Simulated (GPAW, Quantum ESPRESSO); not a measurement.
# Core-hole calculation of the C K edge in TaC (Fm-3m), part 4 of 5

Do two independent programs agree on the C K edge of TaC (Fm-3m)? The same cell and functional are run with XSpectra and with GPAW.

Quantum ESPRESSO 7.5 and GPAW 26.7.0; core-hole supercells, plane-wave PAW LDA.

So far. Step 8 (Spectrum with XCH, C atom 2 (Quantum ESPRESSO)): The total-energy difference is 286.15 eV. One term is added: -6.67 eV, since the hole is spin-paired here and a spin-polarised one costs that much less in the free atom (computed apart). The photon energy is then 279.48 eV. The functional leaves an error in such absolute values: in the free atom LDA prices this hole 2.9 eV below PBE (computed apart), and PBE is itself good to a few eV.

The database entry behind the starting cell differs from later determinations by our own check (0.1 to 0.3 % short, probably kX units), so it need not match the best structure at ambient conditions.

## Step 11: Spectrum without a core hole, C atom 2 (GPAW)

Level of this step: X-ray absorption from dipole matrix elements to empty bands, plane-wave PAW LDA (GPAW).

Without a hole the spectrum is the empty density of states of the right symmetry on the absorber, weighted by matrix elements. It needs only the small cell and serves as the baseline. The data set with a hole of occupation 0 only carries the core orbital.

Contents of xas.py:

```python
import numpy as np
from ase import Atoms
from ase.parallel import parprint, paropen
from gpaw import GPAW, PW, FermiDirac, Mixer, MixerDif, setup_paths
from gpaw.test import gen
setup_paths.insert(0, '.')
gen('C', name='nch1s', xcname='LDA', corehole=(1, 0, 0), write_xml=True)
from gpaw.mpi import world
world.barrier()

atoms = Atoms('TaC',
    cell=[[0, 2.223, 2.223],
     [2.223, 0, 2.223],
     [2.223, 2.223, 0]],
    scaled_positions=[[0, 0, 0],
     [0.5, 0.5, 0.5]],
    pbc=True)
atoms.calc = calc = GPAW(legacy_gpaw=True, mode=PW(500, force_complex_dtype=True), xc='LDA', setups={1: 'nch1s'},
    kpts={'size': (13, 13, 13), 'gamma': True}, occupations=FermiDirac(0.1),
    charge=0, mixer=Mixer(0.1, 5, 50), maxiter=150,
    convergence={'density': 0.0001, 'eigenstates': 1e-6}, txt='scf.txt')
energy = atoms.get_potential_energy() + calc.get_reference_energy()
ef = calc.get_fermi_level()
out = dict(energy=energy, fermi=ef, forces=atoms.get_forces().tolist())
parprint(f'all-electron energy {energy:.4f} eV, Fermi level {ef:.4f} eV')
ev = np.array([[calc.get_eigenvalues(k, s) for k in range(len(calc.get_ibz_k_points()))] for s in range(calc.get_number_of_spins())])
out['homo'], out['lumo'], out['counts'] = ev[ev < ef].max(), ev[ev > ef].min(), sorted(set((ev < ef).sum((0, 2)).tolist()))
out['filled'] = (ev[:, 0] < ef).sum(1).tolist()

from ase.units import Ha
from gpaw.xas import dipole_matrix_elements
nb = int(calc.get_number_of_electrons() / 2) + 21
top = nb
nscf = calc.fixed_density(kpts={'size': (12, 12, 12), 'gamma': True},
    convergence={'eigenstates': 1.0}, txt='nscf.txt')
nscf.diagonalize_full_hamiltonian(nbands=nb)
cell = atoms.cell.array
ops = [cell.T @ U.T @ np.linalg.inv(cell.T) for U in nscf.wfs.kd.symmetry.op_scc]
E = np.arange(-25, 34, 0.1)
fwhm = np.interp(E, [4, 25], [0.9, 3.5])
Y, X, zero, highest = 0, 0, 1e9, 1e9
for spin in range(nscf.get_number_of_spins()):
    wfs = nscf.wfs
    mine = wfs.bd.get_slice()  # this rank's bands
    A = dipole_matrix_elements(wfs.setups[1])
    eps = np.zeros((wfs.kd.nibzkpts, nb))
    d = np.zeros((3, A.shape[1], wfs.kd.nibzkpts, nb), complex)
    for kpt in wfs.kpt_u:
        if kpt.s == spin and 1 in kpt.P_ani:
            eps[kpt.k, mine] = kpt.eps_n * Ha
            d[:, :, kpt.k, mine] = (kpt.weight * wfs.nspins / 2) ** 0.5 * np.inner(A, kpt.P_ani[1])
    world.sum(eps)
    world.sum(d)
    T = np.einsum('amkn,bmkn->abkn', d, d.conj()).real
    T = sum(np.einsum('ai,ijkn,bj->abkn', R, T, R) for R in ops) / len(ops)
    empty = eps > ef
    zero, highest = min(zero, eps[empty].min()), min(highest, eps[:, top - 1].min())
    lines = [(eps, T, empty)] if spin == 0 else lines + [(eps, T, empty)]
for eps, T, empty in lines:
    f = np.einsum('aakn->akn', T).reshape(3, -1)
    x = eps.ravel() - zero
    w = np.interp(x, E, fwhm) / 2.35482
    g = np.exp(-0.5 * ((E[:, None] - x) / w) ** 2) / (w * (2 * np.pi) ** 0.5)
    Y = Y + (f * empty.ravel()) @ g.T
    X = X + (f * ~empty.ravel()) @ g.T
out.update(E=E.round(2).tolist(), xas=Y.tolist(), xes=X.tolist(), zero=zero, valid=highest - zero, nk=len(eps), nb=nb)
for i in range(0, len(E), 10):
    parprint(f'{E[i]:7.2f}', *(f'{v:10.3e}' for v in Y[:, i]))
import json
with paropen('out.json', 'w') as f:
    json.dump(out, f)
```

Launch:

```
$ OMP_NUM_THREADS=1 mpirun -n 4 gpaw python xas.py
```

Numbers of over 12 decimals in the logs are rounded to 6 here.

Output:

```text
Input parameters:
  convergence: {density: 0.0001,
                eigenstates: 1e-06}
  kpts: {gamma: True,
         size: (13, 13, 13)}
  maxiter: 150
  mixer: {backend: pulay,
          beta: 0.1,
          method: separate,
          nmaxold: 5,
          weight: 50}
  mode: {ecut: 500.0,
         force_complex_dtype: True,
         name: pw}
  occupations: {fixmagmom: False,
                name: fermi-dirac,
[...]
*p    :     0.801033
*d    :     0.000000
--------------------------------

Diagonalizing with gridspacing h=0.050

state   all-electron     PAW
-------------------------------
2s:      -0.501207    -0.501829
2p:      -0.198967    -0.199729
*d:                    0.045938
*f:                    0.074849
-------------------------------
all-electron energy -424963.5781 eV, Fermi level 13.8758 eV
[...]
32.00  3.013e-04  3.013e-04  3.013e-04
  33.00  2.199e-04  2.199e-04  2.199e-04
[key lines of the parts left out:]
Converged after 11 iterations.
Dipole moment: (-0.000000, -0.000000, -0.000000) |e|*Ang
Free energy:    -22.464627
Fermi level: 13.87585
```

The C K spectrum, C atom 2, no core hole (energy from the lowest empty level; intensity scaled to a mean of 1 over the first 20 eV):

```
E (eV)  intensity
  -2.0       0.00
  -1.4       0.00
  -0.8       0.01
  -0.2       0.14
   0.4       0.53
   1.0       0.75
   1.6       0.82
   2.2       0.99
   2.8       1.15
   3.4       1.55
   4.0       1.34
   4.6       0.71
   5.2       0.56
   5.8       0.71
   6.4       0.68
   7.0       0.78
   7.6       0.99
   8.2       1.04
   8.8       1.21
   9.4       1.54
  10.0       1.68
  10.6       1.57
  11.2       1.57
  11.8       1.81
  12.4       2.00
  13.0       1.88
  13.6       1.52
  14.2       1.14
  14.8       0.85
  15.4       0.70
  16.0       0.64
  16.6       0.62
  17.2       0.55
  17.8       0.44
  18.4       0.32
  19.0       0.25
  19.6       0.24
  20.2       0.27
  20.8       0.30
  21.4       0.31
  22.0       0.30
  22.6       0.29
  23.2       0.29
  23.8       0.32
  24.4       0.36
  25.0       0.41
  25.6       0.44
  26.2       0.47
  26.8       0.52
  27.4       0.60
  28.0       0.72
  28.6       0.88
  29.2       1.04
  29.8       1.18
  30.4       1.24
  31.0       1.21
  31.6       1.10
```

Main maxima below 24 eV (height): 3.6 eV (1.57), 5.9 eV (0.72), 10.0 eV (1.68) and 12.5 eV (2.01). 

The same matrix elements for filled bands give the C K emission of C atom 2 (ground-state approximation; energy from the lowest empty level, largest value 1):

| E (eV) | emission |
| --- | --- |
| -24.00 | 0.00 |
| -23.25 | 0.00 |
| -22.50 | 0.00 |
| -21.75 | 0.00 |
| -21.00 | 0.00 |
| -20.25 | 0.00 |
| -19.50 | 0.00 |
| -18.75 | 0.00 |
| -18.00 | 0.00 |
| -17.25 | 0.00 |
| -16.50 | 0.00 |
| -15.75 | 0.00 |
| -15.00 | 0.00 |
| -14.25 | 0.00 |
| -13.50 | 0.00 |
| -12.75 | 0.00 |
| -12.00 | 0.01 |
| -11.25 | 0.01 |
| -10.50 | 0.00 |
| -9.75 | 0.00 |
| -9.00 | 0.00 |
| -8.25 | 0.04 |
| -7.50 | 0.13 |
| -6.75 | 0.23 |
| -6.00 | 0.27 |
| -5.25 | 0.72 |
| -4.50 | 0.85 |
| -3.75 | 0.38 |
| -3.00 | 0.22 |
| -2.25 | 0.16 |
| -1.50 | 0.16 |
| -0.75 | 0.15 |
| 0.00 | 0.09 |
| 0.75 | 0.01 |
| 1.50 | 0.00 |
| 2.25 | 0.00 |
| 3.00 | 0.00 |

Emission maxima: -4.8 eV (1.00).

## Step 12: Supercell without a hole, the energy reference (GPAW)

Total energies of two programs can't be mixed, so the cell and mesh of GPAW's hole run get a reference energy of their own.

Contents of scf.py:

```python
import numpy as np
from ase import Atoms
from ase.parallel import parprint, paropen
from gpaw import GPAW, PW, FermiDirac, Mixer, MixerDif, setup_paths
from gpaw.test import gen
setup_paths.insert(0, '.')
gen('C', name='nch1s', xcname='LDA', corehole=(1, 0, 0), write_xml=True)
from gpaw.mpi import world
world.barrier()

atoms = Atoms('Ta13C13',
    cell=[[-2.223, 6.669, 0],
     [6.669, 0, 2.223],
     [0, -2.223, -6.669]],
    scaled_positions=[[0, 0, 0],
     [0.38461538, 0.46153846, 0.15384615],
     [0.15384615, 0.38461538, 0.46153846],
     [0.46153846, 0.15384615, 0.38461538],
     [0.76923077, 0.92307692, 0.30769231],
     [0.23076923, 0.07692308, 0.69230769],
     [0.53846154, 0.84615385, 0.61538462],
     [0.07692308, 0.69230769, 0.23076923],
     [0.84615385, 0.61538462, 0.53846154],
     [0.69230769, 0.23076923, 0.07692308],
     [0.30769231, 0.76923077, 0.92307692],
     [0.61538462, 0.53846154, 0.84615385],
     [0.92307692, 0.30769231, 0.76923077],
     [0.26923077, 0.42307692, 0.80769231],
     [0.65384615, 0.88461538, 0.96153846],
     [0.42307692, 0.80769231, 0.26923077],
     [0.73076923, 0.57692308, 0.19230769],
     [0.03846154, 0.34615385, 0.11538462],
     [0.5, 0.5, 0.5],
     [0.80769231, 0.26923077, 0.42307692],
     [0.34615385, 0.11538462, 0.03846154],
     [0.11538462, 0.03846154, 0.34615385],
     [0.96153846, 0.65384615, 0.88461538],
     [0.57692308, 0.19230769, 0.73076923],
     [0.88461538, 0.96153846, 0.65384615],
     [0.19230769, 0.73076923, 0.57692308]],
    pbc=True)
atoms.calc = calc = GPAW(legacy_gpaw=True, mode=PW(500, force_complex_dtype=True), xc='LDA', setups={13: 'nch1s'},
    kpts={'size': (4, 4, 4), 'gamma': True}, occupations=FermiDirac(0.1),
    charge=0, mixer=Mixer(0.1, 5, 50), maxiter=150,
    convergence={'density': 0.0001, 'eigenstates': 1e-6}, txt='scf.txt')
energy = atoms.get_potential_energy() + calc.get_reference_energy()
ef = calc.get_fermi_level()
out = dict(energy=energy, fermi=ef, forces=atoms.get_forces().tolist())
parprint(f'all-electron energy {energy:.4f} eV, Fermi level {ef:.4f} eV')
ev = np.array([[calc.get_eigenvalues(k, s) for k in range(len(calc.get_ibz_k_points()))] for s in range(calc.get_number_of_spins())])
out['homo'], out['lumo'], out['counts'] = ev[ev < ef].max(), ev[ev > ef].min(), sorted(set((ev < ef).sum((0, 2)).tolist()))
out['filled'] = (ev[:, 0] < ef).sum(1).tolist()
import json
with paropen('out.json', 'w') as f:
    json.dump(out, f)
```

Launch:

```
$ OMP_NUM_THREADS=1 mpirun -n 4 gpaw python scf.py
```

Output:

```text
Input parameters:
  convergence: {density: 0.0001,
                eigenstates: 1e-06}
  kpts: {gamma: True,
         size: (4, 4, 4)}
  maxiter: 150
  mixer: {backend: pulay,
          beta: 0.1,
          method: separate,
          nmaxold: 5,
          weight: 50}
  mode: {ecut: 500.0,
         force_complex_dtype: True,
         name: pw}
  occupations: {fixmagmom: False,
                name: fermi-dirac,
[...]
2s(2) :    -0.501207     1.045313
*s    :     0.498793
2p(2) :    -0.198967     0.954320
*p    :     0.801033
*d    :     0.000000
--------------------------------

Diagonalizing with gridspacing h=0.050

state   all-electron     PAW
-------------------------------
2s:      -0.501207    -0.501829
2p:      -0.198967    -0.199729
*d:                    0.045938
*f:                    0.074849
-------------------------------
all-electron energy -5524526.4072 eV, Fermi level 13.8635 eV
[key lines of the parts left out:]
Converged after 29 iterations.
Dipole moment: (-0.000000, -0.000000, -0.000000) |e|*Ang
Free energy:   -291.964641
Fermi level: 13.86347
```

Reference energy: -5524526.407 eV with the cores included.

(Part 4 of 5 ends here.)

[Banner, clock and machine lines of the logs are left out without a mark of their own.]

[Logs are printed without paths, hosts, clocks, repeated set-up lines and the standing remarks that a program may print on its own settings, such as how far it seeks lower states.]

[Hosts, paths, dates, database ids (printed as entryN), source tags and the programs' standing remarks are cut or masked in the printed files.]

[Lists of maxima count a maximum above −3 eV only where it reaches 4 % of the highest in the window and stands out from its surroundings by 2 % of it (1.5 % where it reaches 55 %); shoulders and weaker maxima are passed over, and of the rest the first, up to two pre-edge ones and the few strongest are named.]
